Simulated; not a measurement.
# Si3N4 (P6_3/m): Ta_Si, q = −1, part 2 of 2

Aim: the structure, spin and electronic states of Ta_Si in Si3N4 (P6_3/m) with charge −1. The model is a cell of 126 host atoms with 1 Si taken out and 1 Ta put in.

Plane-wave PAW DFT, PBEsol; relaxation and single points of a defect supercell at fixed charge in a uniform background.

So far: Set-up; Relaxing the atoms, PBEsol.

### Step 3. Single point

Level of this step: plane-wave PAW DFT, PBEsol; single point of a charged defect supercell on the structure relaxed with PBEsol; PAW set soft_1.

Defect states can disperse in a cell of this size, so the energy is taken again at a 2×2×2 shifted mesh, on the relaxed structure. This run also reports how far each state near the gap is spread.

The sampling is now a 2×2×2 shifted mesh.

File qm1.point/input.yaml:

```yaml
crystal:
  checkpoint: "../qm1.relax.run"
  host: checkpoint
total_charge: -1
basis:
  ecutwfc: 420
  xc_grid: 2
hamiltonian:
  xc: pbesol
  pseudopotentials: { kind: paw, paw: { folder: soft_1 }, xc_functional: pbe }
kpoints:
  mp_grid: { grid: [2, 2, 2], shift: [0.5, 0.5, 0.5] }
scf:
  occupations: { method: fermi_dirac, width: 0.01 }
  max_iter: 60
output:
  forces: true
  eigenvalues: true
  charged_corrections:
    epsilon: [4.29, 4.29, 4.37]
    static_epsilon: [8.29, 8.29, 8.25]
    defect_position: [0.352834, 0.473222, 0.583333]
  eigenstates: { localisation: true }
  populations: true
  band_densities: [{ bands: [v1, v1] }, { bands: [c1, c1] }]
  write_density: true
  write_potential: true
  volumetric_format: npy
checkpoint:
  read: "../qm1.relax.run"
  write: "../qm1.point.run"
  compress: false
  write_wavefunctions: false
  write_every: 100000
```

Run with:

```sh
dft run input.yaml --threads 4 --pin off --max-ram 15073MiB --backend cpu --events-out ev --progress --plain --runs-dir out
```

Numbers of over 12 decimals in the logs are rounded to 6 here.

Log:

```text
[...]
crystal.checkpoint: the structure is that of <dir>, a `relax` run, at its step 14: its result, under pbesol at a charge of -1 e; 126 atoms read, 0 with a starting moment; crystal.structure_sha256 for this input is
[...]
Crystal: 126 atoms, lattice volume = 1318.628 Å³
Basis set: ecut = 420 eV, 25805 PW (Γ), exchange–correlation on 180×180×120 points (8 copies of the dense FFT grid, shifted against one another)
Bands: 419, of which v1, the nominal top of the filled ones, is band 293 counted from 1 (292 counted from 0)
Symmetry: 1 space group operations
[...]
k-points: 4 of 8 (time reversal used)
[...]
SCF iter   4: F=-70135.823204 eV  HF=-70135.823204 eV  |F-HF|=2.60e-8  |Δ(HF+E_count)|=   1.31e-8  Δρ=1.63e-6  dr2=4.55e-8  ethr=1.71e-11  ⟨swp⟩=14.8  Hψ=12180  notcnv=0
SCF 1 converged in 4 iterations: F = -70135.823204 eV  dr2 = 4.55e-8
[...]
SCF converged after 4 iterations
Free energy (F): -70135.823204 eV
[...]
Internal energy: -70135.823204 eV  (E = F + TS)
E sigma→0 (E₀):  -70135.823204 eV
Fermi energy:    11.424202 eV
[...]
--- Forces (eV/Å), atoms counted from 1 ---
  atom   1  Si    -0.00178661    -0.00292558     0.00016188
  atom   2  Si    -0.00107178    -0.00686312    -0.00129467
  [... 41 atoms left out ...]
  atom  44  Ta     0.00564345    -0.00169039     0.00356417
  [... 2 atoms left out ...]
  atom  47  Si     0.00017807    -0.00246903     0.00155191
  [... 14 atoms left out ...]
  atom  62  N     -0.00617065    -0.00805953    -0.00005212
  [... 4 atoms left out ...]
  atom  67  N      0.00016379     0.00672386     0.00077227
  [... 3 atoms left out ...]
  atom  71  N      0.00063182     0.00329029    -0.00398158
  [... 11 atoms left out ...]
  atom  83  N     -0.00355374     0.00587576     0.00117251
  [... 2 atoms left out ...]
  atom  86  Si     0.00066628    -0.00223315    -0.00060142
  [... 2 atoms left out ...]
  atom  89  Si    -0.00051381    -0.00584626    -0.00071656
  [... 23 atoms left out ...]
  atom 113  N     -0.00034831    -0.00150836     0.00148102
  [... 13 atoms left out ...]
  max |Σ_I F_I| component: 4.77e-5 eV/Å
[...]
F Makov-Payne    = n/a  (the rows are of the electrons' constant alone; dft place-levels tells what screens the charge)
[...]
--- Band table (eV) ---
[...]
[... further k-points left out ...]
--- Löwdin populations: 126 sites ---
  site symbol       q [e]
     0     Si      2.6491
     1     Si      2.6738
  [... 41 atoms left out ...]
    43     Ta     11.9937
  [... 2 atoms left out ...]
    46     Si      2.7518
  [... 14 atoms left out ...]
    61      N      5.8580
  [... 4 atoms left out ...]
    66      N      5.8802
  [... 3 atoms left out ...]
    70      N      5.8111
  [... 11 atoms left out ...]
    82      N      5.8662
  [... 2 atoms left out ...]
    85     Si      2.6738
  [... 2 atoms left out ...]
    88     Si      2.7516
  [... 23 atoms left out ...]
   112      N      5.8111
  [... 13 atoms left out ...]
  spilling = 0.013999 (of n_electrons = 586.000000)
--- Band densities, each state counted as filled ---
  window                                       electrons  max residual (eV)  cut levels
  bands: [v1, v1]                               2.000000             2.8e-9           0
  bands: [c1, c1]                               2.000000             1.1e-4           0
```

Run time: 3.6 min. Hardware: 4 threads of Arm Neoverse V1, shared host; peak memory 9 GiB; 14 min of CPU time.

Under PBEsol at a 2×2×2 shifted mesh the largest force component on this structure is 0.01 eV/Å.

From eigenstates.tsv, first k-point; energies on the run's zero. The participation number counts the atoms that a state is spread over, of 126; bands count from 0.

```csv
spin,band,energy (eV),occupation,participation,largest share on,share
both,287,7.838,2.00,55.4,N107,0.04
both,288,7.875,2.00,43.7,N106,0.06
both,289,7.939,2.00,35.2,N64,0.06
both,290,8.037,2.00,34.8,N119,0.11
both,291,8.074,2.00,31.9,N108,0.09
both,292,10.954,2.00,6.8,Ta44,0.34
both,293,11.893,0.00,4.7,Ta44,0.44
both,294,12.415,0.00,14.7,Ta44,0.22
both,295,12.710,0.00,9.2,Ta44,0.31
both,296,12.806,0.00,84.9,Ta44,0.04
both,297,12.855,0.00,86.1,Ta44,0.05
```

Under PBEsol at the first k-point of a 2×2×2 shifted mesh, the highest filled state is spread over 7 of 126 atoms, and the lowest empty one, 0.94 eV above it, is spread over 5 of 126 atoms.

Löwdin populations of the atoms near the centre, and their excess over far atoms of the same element, which can also hold differences between inequivalent host sites (the log counts sites from 0):

```csv
atom,distance from the centre (Å),electrons,excess
Ta44,0.38,11.994,-
N67,1.73,5.880,-0.029
N62,1.96,5.858,-0.051
N113,2.03,5.811,-0.098
N71,2.03,5.811,-0.098
N83,2.91,5.866,-0.043
Si86,3.00,2.674,0.025
Si2,3.00,2.674,0.025
```

Smooth density of the highest filled band in the ab plane at fractional z = 0.583, through the centre, with atoms of Si and Ta and N within 0.45 Å of it.

Values in Å⁻³, 13 rows by 16 columns, each cell a mean:
```
0.00 0.00 0.00 0.00 0.00 0.00 0.00 0.00 0.00 0.00 0.01 0.00 0.00 0.00 0.00 0.00
0.00 0.00 0.00 0.00 0.00 0.00 0.00 0.00 0.01 0.02 0.00 0.00 0.00 0.00 0.00 0.00
0.00 0.00 0.00 0.00 0.00 0.00 0.00 0.00 0.02 0.03 0.00 0.00 0.00 0.00 0.00 0.00
0.00 0.00 0.00 0.00 0.00 0.00 0.00 0.01 0.07 0.02 0.00 0.00 0.00 0.00 0.00 0.00
0.00 0.00 0.00 0.00 0.00 0.00 0.00 0.05 0.12 0.06 0.00 0.00 0.00 0.00 0.00 0.00
0.00 0.00 0.00 0.00 0.00 0.02 0.04 0.29 0.15 0.02 0.00 0.00 0.00 0.00 0.00 0.00
0.00 0.00 0.01 0.03 0.01 0.10 0.09 0.07 0.01 0.00 0.00 0.00 0.00 0.00 0.00 0.00
0.00 0.00 0.01 0.03 0.05 0.22 0.05 0.02 0.00 0.01 0.00 0.00 0.00 0.00 0.00 0.00
0.00 0.00 0.00 0.00 0.01 0.02 0.01 0.00 0.00 0.00 0.00 0.00 0.00 0.00 0.00 0.00
0.00 0.00 0.00 0.01 0.01 0.02 0.02 0.00 0.00 0.00 0.00 0.00 0.00 0.00 0.00 0.00
0.00 0.00 0.00 0.00 0.00 0.00 0.00 0.00 0.00 0.00 0.00 0.00 0.00 0.00 0.00 0.00
0.00 0.00 0.00 0.00 0.00 0.00 0.00 0.00 0.00 0.00 0.00 0.00 0.00 0.00 0.00 0.00
0.00 0.00 0.00 0.00 0.00 0.00 0.00 0.00 0.00 0.00 0.00 0.00 0.00 0.00 0.00 0.00
```
Columns run along a (13.2 Å), rows up along b (13.2 Å). Atoms in or near the plane, at fractional coordinates: Si at (0.02, 0.81), Ta at (0.39, 0.49), Si at (0.69, 0.14), Si at (0.19, 0.21), Si at (0.53, 0.89), Si at (0.86, 0.55), Si at (0.12, 0.65), Si at (0.45, 0.31), Si at (0.79, 0.98), N at (0.00, 0.67), N at (0.33, 0.32), N at (0.67, 0.01), N at (0.22, 0.46), N at (0.55, 0.12) and more.

Smooth density of the lowest empty band in the ab plane at fractional z = 0.583, through the centre, with atoms of Si and Ta and N within 0.45 Å of it.

Ten steps, logarithmic in the rise over the least value, from '0' (0.00 × 1e-2 Å⁻³) to '9' (8.56 × 1e-2 Å⁻³), each cell a mean:
```
0000000000000000000000000000000000000
0000000000000000000000000000000000000
0000000000000000000000000000000000000
0000000000000000000000000000000000000
0000000000000000000000000000000000000
0000000000000000000000000000000000000
0000000000000000000000000000000000000
0000000000000000000000000000000000000
0000000000000000000000000000000000000
0000000000000000111000000000000000000
0000000000001221442100000000000000000
0000000111036889963100000000000000000
0000012440258999842003200000000000000
0000012311356555321002000000000000000
0000000001221011110000000000000000000
0000000000010000110000000000000000000
0000000000011000110000000000000000000
0000000000000000000000000000000000000
0000000000000000000000000000000000000
0000000000000000000000000000000000000
0000000000000000000000000000000000000
0000000000000000000000000000000000000
0000000000000000000000000000000000000
0000000000000000000000000000000000000
```
Columns run along a (13.2 Å), rows up along b (13.2 Å). Atoms in or near the plane, at fractional coordinates: Si at (0.02, 0.81), Ta at (0.39, 0.49), Si at (0.69, 0.14), Si at (0.19, 0.21), Si at (0.53, 0.89), Si at (0.86, 0.55), Si at (0.12, 0.65), Si at (0.45, 0.31), Si at (0.79, 0.98), N at (0.00, 0.67), N at (0.33, 0.32), N at (0.67, 0.01), N at (0.22, 0.46), N at (0.55, 0.12) and more.

Electrostatic potential energy in the ab plane at fractional z = 0.583, through the centre, with atoms of Si and Ta and N within 0.45 Å of it. With pseudopotentials it is smooth inside the atoms' cores, unlike the true potential.

Ten even steps from '0' (-41 eV) to '9' (14 eV), each cell a mean:
```
9999999999999999999877632363463589999
9999999999999999986332578873346899999
8767899999999999853653799988889999999
3325899997678999742346899999999976686
6536899730179999876532699999998500352
3468998401699999996102799999997313652
4578766668999999997447999999999889876
0264332689999999999889999999999999862
2543644799999999999999999999999987741
8742358999999998889999999999997533577
9887899999999753478999999999873463589
9999999865785200158986578999852335899
9999986102762000378620279999875544699
9999984136863125888312699999998300599
9999998899987678876678999999997325899
9999999999962156332489999999999888999
9999999888610253553689999999999999999
9999986435646752346899999999999999999
9999843534899877789999999766789999999
9998624447999999999876785332689998668
9998755556999999987301543643799961038
9999984004999999985115743357999721379
9999972138999999998789875457865667999
9999987789999999999999850026333379999
```
Columns run along a (13.2 Å; values clipped at the 3rd and 97th percentile), rows up along b (13.2 Å). Atoms in or near the plane, at fractional coordinates: Si at (0.02, 0.81), Ta at (0.39, 0.49), Si at (0.69, 0.14), Si at (0.19, 0.21), Si at (0.53, 0.89), Si at (0.86, 0.55), Si at (0.12, 0.65), Si at (0.45, 0.31), Si at (0.79, 0.98), N at (0.00, 0.67), N at (0.33, 0.32), N at (0.67, 0.01), N at (0.22, 0.46), N at (0.55, 0.12) and more.

### Step 4. What came out

```json
{"charge": "−1", "total moment": "none, the run has no spin polarisation", "energy gained in the first finished relaxation of this state as set up": "9.67 eV, from the randomly displaced start", "largest displacement from the ideal sites": "0.38 Å", "neighbours of Ta44": "N 1.92, N 1.92, N 1.99, N 2.10, N 2.57, Si 2.78, Si 2.78 Å", "correction by place-levels, image charge and alignment (PBEsol)": "0.01 eV", "move of Ta44 off its site": "0.38 Å", "highest filled state at the first k-point": "spread over 7 of 126 atoms", "lowest empty state at the first k-point": "0.94 eV above it, spread over 5 of 126 atoms"}
```

**Reading.** At charge −1 the cell relaxes by 9.67 eV from its start (a figure that depends in part on that start) in its first finished relaxation; after the last one (PBEsol) atoms stand up to 0.38 Å from the ideal sites; at the first k-point the highest filled state is spread over 7 of 126 atoms and the lowest empty one lies 0.94 eV above it. place-levels (PBEsol) holds charge −1 at 0 μB (lowest) and 2 μB (0.13 eV over the lowest), and puts (0/−1) at 3.29 eV above the valence top, with a gap of 4.19 eV. The energy fell by 9.673 eV from the randomly displaced start; against the sites as typed, Ta44 ends farthest off, by 0.38 Å, once the mean shift is taken out. Against a neutral run at the same places, place-levels reads the difference in charge as narrow (1.49 Å where it is widest against the cell, wide from 1.98 Å); the carrier so read can be that of either run. Limits: the images are only 8.7 Å apart; PBEsol makes the gap too small and tends to spread out bound carriers; spin–orbit coupling, which can matter with heavy atoms, is left out.

[Logs are printed without paths, hosts, clocks, repeated set-up lines and the standing remarks that a program may print on its own settings, such as how far it seeks lower states.]

[Hosts, paths, dates, database ids (printed as entryN), source tags and the programs' standing remarks are cut or masked in the printed files.]

[A defect's name tells the site on which it was built; relaxed atoms can leave that site.]

[For some hosts the program warned that the k-mesh of the response run may be too coarse for force constants and the static dielectric constant; such warnings are not shown here.]
